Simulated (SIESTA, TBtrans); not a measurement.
# point contact of two Pt(111) tips, apexes (Pt and Pt) 3.16 Å apart as built, 3 x 3 cell (relaxed at zero bias, lead layers held): electron transport, part 3 of 3

The experiment to be met: the conductance histogram of clean platinum break junctions at 4.2 K has a large peak at 1.4 to 1.8 G0, from contacts of one atom (Measurement of the conductance of a hydrogen molecule (2002), arXiv cond-mat/0208407). A study of how the conductance of point contact of two Pt(111) tips, apexes (Pt and Pt) 3.16 Å apart as built, 3 x 3 cell (relaxed at zero bias, lead layers held) changes with the level of theory. The current runs along the third cell vector; the first and last atoms are layers of the leads.

SIESTA 5.4.2 and TBtrans 5.4.2; PBE, numerical atomic orbitals (SZP), PseudoDojo norm-conserving files converted to PSML; other levels are named step by step (the session's first sound run).

So far, conductance (G₀): step 5 (T(E) at 0 V, case PBE, SZP, periodic) 1.02; step 7 (case basis SZ) 0.325. Also open channels of the lead: step 5 16.2.

### Step 8. Self-consistent junction, 0 V, case functional LDA

This step: LDA, numerical atomic orbitals (SZP), PseudoDojo norm-conserving files converted to PSML; periodic run of the junction (SIESTA 5.4.2).

Changed here: functional LDA. The functional moves the levels of the channel against the Fermi level. The electrode was run again at this level first.

The input, DEV.fdf:

```
SystemLabel DEV
NumberOfAtoms 71
NumberOfSpecies 1
%block ChemicalSpeciesLabel
  1 78 Pt
%endblock ChemicalSpeciesLabel
LatticeConstant 1.0 Ang
%block LatticeVectors
  8.421642 0.000000 0.000000
  4.210821 7.293356 0.000000
  0.000000 0.000000 25.851598
%endblock LatticeVectors
AtomicCoordinatesFormat Ang
%block AtomicCoordinatesAndAtomicSpecies
  0.000000 0.000000 1.146040 1
  1.403607 2.431119 1.146040 1
  2.807214 4.862237 1.146040 1
  2.807214 0.000000 1.146040 1
  4.210821 2.431119 1.146040 1
  5.614428 4.862237 1.146040 1
  5.614428 0.000000 1.146040 1
  7.018035 2.431119 1.146040 1
  8.421642 4.862237 1.146040 1
  1.403607 0.810373 3.438121 1
  2.807214 3.241491 3.438121 1
  4.210821 5.672610 3.438121 1
  4.210821 0.810373 3.438121 1
  5.614428 3.241491 3.438121 1
  7.018035 5.672610 3.438121 1
  7.018035 0.810373 3.438121 1
  8.421642 3.241491 3.438121 1
  9.825249 5.672610 3.438121 1
  2.807214 1.620746 5.730201 1
  4.210821 4.051864 5.730201 1
  5.614428 6.482983 5.730201 1
  5.614428 1.620746 5.730201 1
  7.018035 4.051864 5.730201 1
  8.421642 6.482983 5.730201 1
  8.421642 1.620746 5.730201 1
  9.825249 4.051864 5.730201 1
  11.228856 6.482983 5.730201 1
  4.218266 2.435417 7.862511 1
  5.615613 4.856389 7.862936 1
  7.013563 2.435069 7.862936 1
  5.616084 3.242447 9.887040 1
  5.616562 3.242723 13.656330 1
  4.221344 2.437194 15.678611 1
  5.615503 4.854180 15.679321 1
  7.011595 2.436078 15.679321 1
  2.807214 1.620746 17.829316 1
  4.210821 4.051864 17.829316 1
  5.614428 6.482983 17.829316 1
  5.614428 1.620746 17.829316 1
  7.018035 4.051864 17.829316 1
  8.421642 6.482983 17.829316 1
  8.421642 1.620746 17.829316 1
  9.825249 4.051864 17.829316 1
  11.228856 6.482983 17.829316 1
  0.000000 0.000000 20.121396 1
  1.403607 2.431119 20.121396 1
  2.807214 4.862237 20.121396 1
  2.807214 0.000000 20.121396 1
  4.210821 2.431119 20.121396 1
  5.614428 4.862237 20.121396 1
  5.614428 0.000000 20.121396 1
  7.018035 2.431119 20.121396 1
  8.421642 4.862237 20.121396 1
  1.403607 0.810373 22.413477 1
  2.807214 3.241491 22.413477 1
  4.210821 5.672610 22.413477 1
  4.210821 0.810373 22.413477 1
  5.614428 3.241491 22.413477 1
  7.018035 5.672610 22.413477 1
  7.018035 0.810373 22.413477 1
  8.421642 3.241491 22.413477 1
  9.825249 5.672610 22.413477 1
  2.807214 1.620746 24.705557 1
  4.210821 4.051864 24.705557 1
  5.614428 6.482983 24.705557 1
  5.614428 1.620746 24.705557 1
  7.018035 4.051864 24.705557 1
  8.421642 6.482983 24.705557 1
  8.421642 1.620746 24.705557 1
  9.825249 4.051864 24.705557 1
  11.228856 6.482983 24.705557 1
%endblock AtomicCoordinatesAndAtomicSpecies
XC.Functional LDA
XC.Authors PW92
PAO.BasisSize SZP
PAO.EnergyShift 0.01 Ry
PAO.SplitNorm 0.15
Mesh.Cutoff 250 Ry
ElectronicTemperature 300 K
Spin non-polarized
MaxSCFIterations 200
SCF.MustConverge true
SCF.DM.Tolerance 0.0001
SCF.H.Tolerance 0.001 eV
SCF.Mixer.Method Pulay
SCF.Mixer.Weight 0.05
SCF.Mixer.History 10
WriteMullikenPop 1
%block kgrid.MonkhorstPack
  3 0 0 0.0
  0 3 0 0.0
  0 0 1 0.0
%endblock kgrid.MonkhorstPack
%block TS.Elecs
  Left
  Right
%endblock TS.Elecs
%block TS.Elec.Left
  HS ELEC.TSHS
  chemical-potential Left
  semi-inf-direction -A3
  electrode-position 1
  bulk false
  Eta 0.0001 eV
  Out-of-core true
  tbt.Out-of-core false
%endblock TS.Elec.Left
%block TS.Elec.Right
  HS ELEC.TSHS
  chemical-potential Right
  semi-inf-direction +A3
  electrode-position end -1
  bulk false
  Eta 0.0001 eV
  Out-of-core true
  tbt.Out-of-core false
%endblock TS.Elec.Right
%block TS.ChemPots
  Left
  Right
%endblock TS.ChemPots
%block TS.ChemPot.Left
  mu V/2
  contour.eq
    begin
      C-Left
      T-Left
    end
%endblock TS.ChemPot.Left
%block TS.Contour.C-Left
  part circle
  from -120.0 eV + V/2 to -10 kT + V/2
  points 40
  method g-legendre
%endblock TS.Contour.C-Left
%block TS.Contour.T-Left
  part tail
  from prev to inf
  points 10
  method g-fermi
%endblock TS.Contour.T-Left
%block TS.ChemPot.Right
  mu -V/2
  contour.eq
    begin
      C-Right
      T-Right
    end
%endblock TS.ChemPot.Right
%block TS.Contour.C-Right
  part circle
  from -120.0 eV - V/2 to -10 kT - V/2
  points 40
  method g-legendre
%endblock TS.Contour.C-Right
%block TS.Contour.T-Right
  part tail
  from prev to inf
  points 10
  method g-fermi
%endblock TS.Contour.T-Right
TS.Elecs.Neglect.Principal true
TS.Contours.Eq.Pole 2.5 eV
%block TS.Contours.nEq
  neq
%endblock TS.Contours.nEq
%block TS.Contour.nEq.neq
  part line
  from -|V|/2 - 5 kT to |V|/2 + 5 kT
  delta 0.02 eV
  method mid-rule
%endblock TS.Contour.nEq.neq
SaveElectrostaticPotential true
DM.UseSaveDM true
SolutionMethod diagon
TS.HS.Save true
```

Started as:

```console
OMP_NUM_THREADS=1 mpirun -n 8 siesta DEV.fdf > lda.scf0.out
```

The program printed:

```text
[...]
initatomlists: Number of atoms, orbitals, and projectors:     71   923  2272
siesta: k-grid: Number of k-points = 5
Attempting to read DM from file... Failed...
InitMesh: MESH = 72 x 72 x 250 = 1296000
[...]
iscf     Eharris(eV)        E_KS(eV)     FreeEng(eV)     dDmax    Ef(eV) dHmax(eV)
[...]
scf:   29  -252360.454209  -252360.454227  -252360.810820  0.000043 -3.266340  0.001853
   scf:   30  -252360.454180  -252360.454204  -252360.810821  0.000030 -3.266282  0.001977
   scf:   31  -252360.454202  -252360.454203  -252360.810821  0.000032 -3.266288  0.001038
   scf:   32  -252360.454204  -252360.454204  -252360.810822  0.000012 -3.266288  0.000714
[...]
SCF Convergence by DM+H criterion
max |DM_out - DM_in|         :     0.0000116155
max |H_out - H_in|      (eV) :     0.0007138436
SCF cycle converged after 32 iterations
siesta:         Total = -252360.454204
siesta:         Fermi =      -3.266288
dhscf: Vacuum level (max, mean) =    1.877551    1.516892 eV
Job completed
```

Run time: 2.3 min. Hardware: 8 MPI ranks of Arm Neoverse V1, shared host; peak memory 1.8 GiB.

The largest force on an atom between the electrode layers is 1.2 eV/Å; atoms there that the relaxation held count too.

### Step 9. T(E) at 0 V, case functional LDA

This step: LDA, numerical atomic orbitals (SZP), PseudoDojo norm-conserving files converted to PSML; Hamiltonian of the periodic cell between leads' self-energies (TBtrans 5.4.2).

The input, TBT.fdf:

```
TS.Voltage 0 eV
TBT.HS DEV.TSHS
%block TBT.k
  4 0 0 0.0
  0 4 0 0.0
  0 0 1 0.0
%endblock TBT.k
%block TBT.Contour.line
  from -0.62 eV to 0.62 eV
  delta 0.04 eV
  method mid-rule
%endblock TBT.Contour.line
TBT.T.Bulk true
TBT.DOS.Gf true
TBT.T.Eig 5
TBT.Elecs.Eta 0.0001 eV
%include DEV.fdf
```

Started as:

```console
OMP_NUM_THREADS=1 mpirun -n 8 tbtrans TBT.fdf > lda.tbt0.out
```

The program printed:

```text
[set-up: chosen lines alone; mixer, timer, moment and ruler lines and repeats of a warning are left out throughout]
                           *  WELCOME TO TBtrans  *
reinit: Reading from file TBT.fdf
reinit: System Label: DEV
tbt: Number of transport k-points = 10
tbt: Electronic temperature (reference)             =  300.0000 K
tbt: No applied bias
tbt:           >> Electrodes <<
tbt: >> Left
tbt:   Chemical shift                               =    0.000000 eV
tbt:   Electronic temperature                       =  300.000000 K
[...]
tbt:   Electronic temperature                       =  300.000000 K
tbt:   Electrode self-energy imaginary Eta          =  0.1000E-03 eV
ts:              >> TBtrans contour <<
 Left principal cell is perfect!
 Right principal cell is perfect!
Region (17): [A]-device
  [ 28 -- 44 ]
  [ 1 -- 27 ]
  [ 28 -- 31 ]
  [ 45 -- 71 ]
  [ 32 -- 44 ]
Region (2): [TRI] device region
tbt: [memory] sum of electrode and sparse: 31.218 MB
tbt: Estimated file size of DEV.TBT.nc: 1.111 MB
[...]
Currents (ensure entire Fermi function window):
Left -> Right, V [V] / I [A]:  0.00000     V /  0.00000     A
Left -> Right, V [V] / P [W]:  0.00000     V /  0.00000     W
```

Elapsed: 2.9 min, on 8 MPI ranks; peak memory 0.82 GiB.

One spin. Transmission against energy, zero at the Fermi level:

```
energy (eV)  transmission
     -0.600         0.496
     -0.560         0.502
     -0.520         0.409
     -0.480         0.375
     -0.440         0.372
     -0.400         0.371
     -0.360         0.397
     -0.320         0.438
     -0.280         0.513
     -0.240         0.595
     -0.200         0.629
     -0.160         0.581
     -0.120         0.628
     -0.080         0.837
     -0.040          1.12
      0.000          1.00
      0.040          1.25
      0.080         0.942
      0.120         0.870
      0.160         0.869
      0.200         0.875
      0.240         0.852
      0.280         0.795
      0.320         0.748
      0.360         0.711
      0.400         0.698
      0.440         0.691
      0.480         0.670
      0.520         0.669
      0.560         0.681
      0.600         0.677
```

The conductance is 1.05 G0, 3.7 % over that of the case PBE, SZP, periodic. The largest eigenchannels at the Fermi level pass 0.66, 0.20 and 0.14 (means over the transverse mesh).

### Step 10. Levels compared

This step: transmission of one junction over levels of basis, functional and code, with cost (SIESTA post-processed).

The levels are set side by side. They share one geometry, unless a row names other leads, so they differ by the settings that each row names.

Times from shared hosts. Ladder, by row:

| level | program | T at E_F, sum over listed spins | conductance (G0) | r.m.s. of T(E) from the first row | core-minutes, all zero-bias steps |
| --- | --- | --- | --- | --- | --- |
| PBE, SZP, periodic | TBtrans | 0.9621 | 1.016 | 0 | 45.59 |
| basis SZ | TBtrans | 0.3043 | 0.3254 | 0.4672 | 21.52 |
| functional LDA | TBtrans | 1.004 | 1.054 | 0.02244 | 45.05 |

1e-10 stands for smaller values and for energies where a level's lead has no channel. The transmission by energy, zero at the Fermi level:

| energy (eV) | PBE, SZP, periodic | basis SZ | functional LDA |
| --- | --- | --- | --- |
| -0.600 | 0.470 | 0.206 | 0.496 |
| -0.560 | 0.469 | 0.197 | 0.502 |
| -0.520 | 0.392 | 0.190 | 0.409 |
| -0.480 | 0.375 | 0.195 | 0.375 |
| -0.440 | 0.365 | 0.235 | 0.372 |
| -0.400 | 0.361 | 0.191 | 0.371 |
| -0.360 | 0.385 | 0.188 | 0.397 |
| -0.320 | 0.421 | 0.185 | 0.438 |
| -0.280 | 0.513 | 0.174 | 0.513 |
| -0.240 | 0.574 | 0.185 | 0.595 |
| -0.200 | 0.587 | 0.190 | 0.629 |
| -0.160 | 0.569 | 0.204 | 0.581 |
| -0.120 | 0.612 | 0.236 | 0.628 |
| -0.080 | 0.802 | 0.303 | 0.837 |
| -0.040 | 1.08 | 0.340 | 1.12 |
| 0.000 | 0.962 | 0.304 | 1.00 |
| 0.040 | 1.21 | 0.394 | 1.25 |
| 0.080 | 0.929 | 0.266 | 0.942 |
| 0.120 | 0.845 | 0.239 | 0.870 |
| 0.160 | 0.839 | 0.236 | 0.869 |
| 0.200 | 0.840 | 0.238 | 0.875 |
| 0.240 | 0.828 | 0.243 | 0.852 |
| 0.280 | 0.781 | 0.254 | 0.795 |
| 0.320 | 0.742 | 0.252 | 0.748 |
| 0.360 | 0.708 | 0.245 | 0.711 |
| 0.400 | 0.690 | 0.235 | 0.698 |
| 0.440 | 0.689 | 0.228 | 0.691 |
| 0.480 | 0.662 | 0.227 | 0.670 |
| 0.520 | 0.655 | 0.225 | 0.669 |
| 0.560 | 0.670 | 0.216 | 0.681 |
| 0.600 | 0.667 | 0.210 | 0.677 |

### Step 11. Outcome

* conductance, PBE, SZP, periodic: 1.02 G₀
* conductance, basis SZ: 0.325 G₀
* conductance, functional LDA: 1.05 G₀
* largest force component left on a free atom in the relaxation shown, at its settings: 0.0292 eV/Å

**Reading.** The conductance is 1.02 G0 by PBE, SZP, periodic and spans 0.325 (basis SZ) to 1.05 G0 (functional LDA) over the 3 levels of the ladder counted here; side tests aren't counted. So the choice decides the result. Against the experiment, the case PBE, SZP, periodic gives 1.02 G0, which is lower; 0 of the 3 cases fall between 1.4 and 1.8 G0. A histogram averages over many geometries, of which this is one. Among rungs that give a conductance the cost spans 22 to 46 core-minutes on shared hosts, where costs within about 30 % count as alike and the number of cycles enters too; among the ladder's rungs the cheapest within 10 % of the conductance by PBE, SZP, periodic is functional LDA or PBE, SZP, periodic, a match at the Fermi level that need not hold over the whole curve. The lower face lies in the electrode layer itself, so the junction's own Hamiltonian is kept there and the leads enter by their self-energies alone. In the case PBE, SZP, periodic T(E) doesn't run one way near the Fermi level; it lies from 0.80 to 1.2 within 0.08 eV. The transverse mesh and the energy step were not refined, so the conductance is not shown to be converged. After the relaxation the apexes stand 3.77 Å apart. Spin-orbit coupling is left out. Of the session's 11 records, 2 are not shown: repeated electrode runs and relaxations, cycles of the same form as earlier ones, some side tests of settings, or summaries that rest on unsound runs.

[Logs are printed without paths, hosts, clocks, repeated set-up lines and the standing remarks that a program may print on its own settings, such as how far it seeks lower states.]

[Hosts, paths, dates, database ids (printed as entryN), source tags and the programs' standing remarks are cut or masked in the printed files.]

[The hand estimate by Mott's formula is printed only where it lies within 25 % of the full integral.]
